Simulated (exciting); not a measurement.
Consider AgI, space group P2_1/m.

```xyz
4
Lattice="4.3498 0.0000 0.0000 0.0000 4.3964 0.0000 -0.1673 0.0000 6.0948" Properties=species:S:1:pos:R:3 pbc="T T T"
I     1.1006    1.0991    4.5184
I     3.0818    3.2973    1.5764
Ag    3.4319    3.2973    4.7341
Ag    0.7505    1.0991    1.3607
```

Absorber: atom 3, with 3 I at 2.98 Å, 1 I at 3.18 Å and 2 I at 3.21 Å (distorted octahedral, site symmetry m). Method: exciting, all-electron LAPW+lo, LDA, exchange and screened direct term (singlet BSE), 3×3×2 shifted k points, 39 conduction bands, |G+q| up to 3 bohr⁻¹ (2 in the exchange term), full RPA screening with nempty = 72, Lorentzian half width 1.2 eV.

Q: What does the Ag L₃ spectrum look like, and is there a bound core exciton?

Bound core exciton? Undecided on this mesh: the first bright state (over 5 % of the brightest) lies at 0.24 eV from the Kohn–Sham onset and at -0.61 eV from the lowest bare transition of its own mesh. Maxima (height): 5.7 eV (0.85), 8.2 eV (0.85) and 14.5 eV (1.00).

Energy from the Kohn–Sham onset, core level to the lowest empty state found on the meshes used; Im ε in relative units:

```csv
E (eV),Im ε
-7.5,0.03
-7.0,0.03
-6.5,0.03
-6.0,0.03
-5.5,0.04
-5.0,0.04
-4.5,0.05
-4.0,0.05
-3.5,0.06
-3.0,0.07
-2.5,0.08
-2.0,0.09
-1.5,0.11
-1.0,0.14
-0.5,0.19
0.0,0.25
0.5,0.30
1.0,0.35
1.5,0.39
2.0,0.42
2.5,0.45
3.0,0.48
3.5,0.56
4.0,0.68
4.5,0.78
5.0,0.83
5.5,0.85
6.0,0.85
6.5,0.83
7.0,0.82
7.5,0.83
8.0,0.84
8.5,0.85
9.0,0.84
9.5,0.84
10.0,0.87
10.5,0.91
11.0,0.95
11.5,0.98
12.0,0.99
12.5,0.99
13.0,0.99
13.5,1.00
14.0,1.00
14.5,1.00
15.0,0.99
15.5,0.97
16.0,0.92
16.5,0.85
17.0,0.79
17.5,0.74
18.0,0.72
18.5,0.71
19.0,0.71
```

A mesh of 18 points doesn't converge binding energies, and fine structure above the first lines is partly noise of the mesh. Exchange and the short-range direct term aren't converged in the kernel cutoff. The zero comes from the unshifted 4×3×3 ground-state mesh; it is exact only where the band minimum lies on that mesh. The conduction states carry no spin here, so the exchange coupling to the spinor core hole is only partly held. This core level is treated alone, with no coupling to its spin–orbit partner. The Kohn–Sham onset, 3283 eV, is no photon energy (tabulated edge of the element: 3351 eV): the scale needs a rigid shift. No quasiparticle correction widens the gap or stretches the bands. Vibrations and energy-dependent lifetimes are left out. The structure is a Materials Project entry, computed there, and may be a hypothetical form.

Wall times in the study that this comes from, which may hold more runs than are used here (exciting, LDA, LAPW, AgI, 4 atoms), all on 4 MPI ranks of Intel Xeon at 2.50GHz (Skylake/Cascade Lake), shared host:

| run | k-mesh | empty bands | runs | wall time |
| --- | --- | --- | --- | --- |
| SCF | 4×3×3 | – | 2 | 78 to 82 s each |
| core-level BSE | 3×3×2 | 39 | 1 | 17 min |

Each time is that of one step. Some steps read the files of earlier runs, which need not all be listed here.

[Banner, clock and machine lines of the logs are left out without a mark of their own.]

[Logs are printed without paths, hosts, clocks, repeated set-up lines and the standing remarks that a program may print on its own settings, such as how far it seeks lower states.]

[Hosts, paths, dates, database ids (printed as entryN), source tags and the programs' standing remarks are cut or masked in the printed files.]
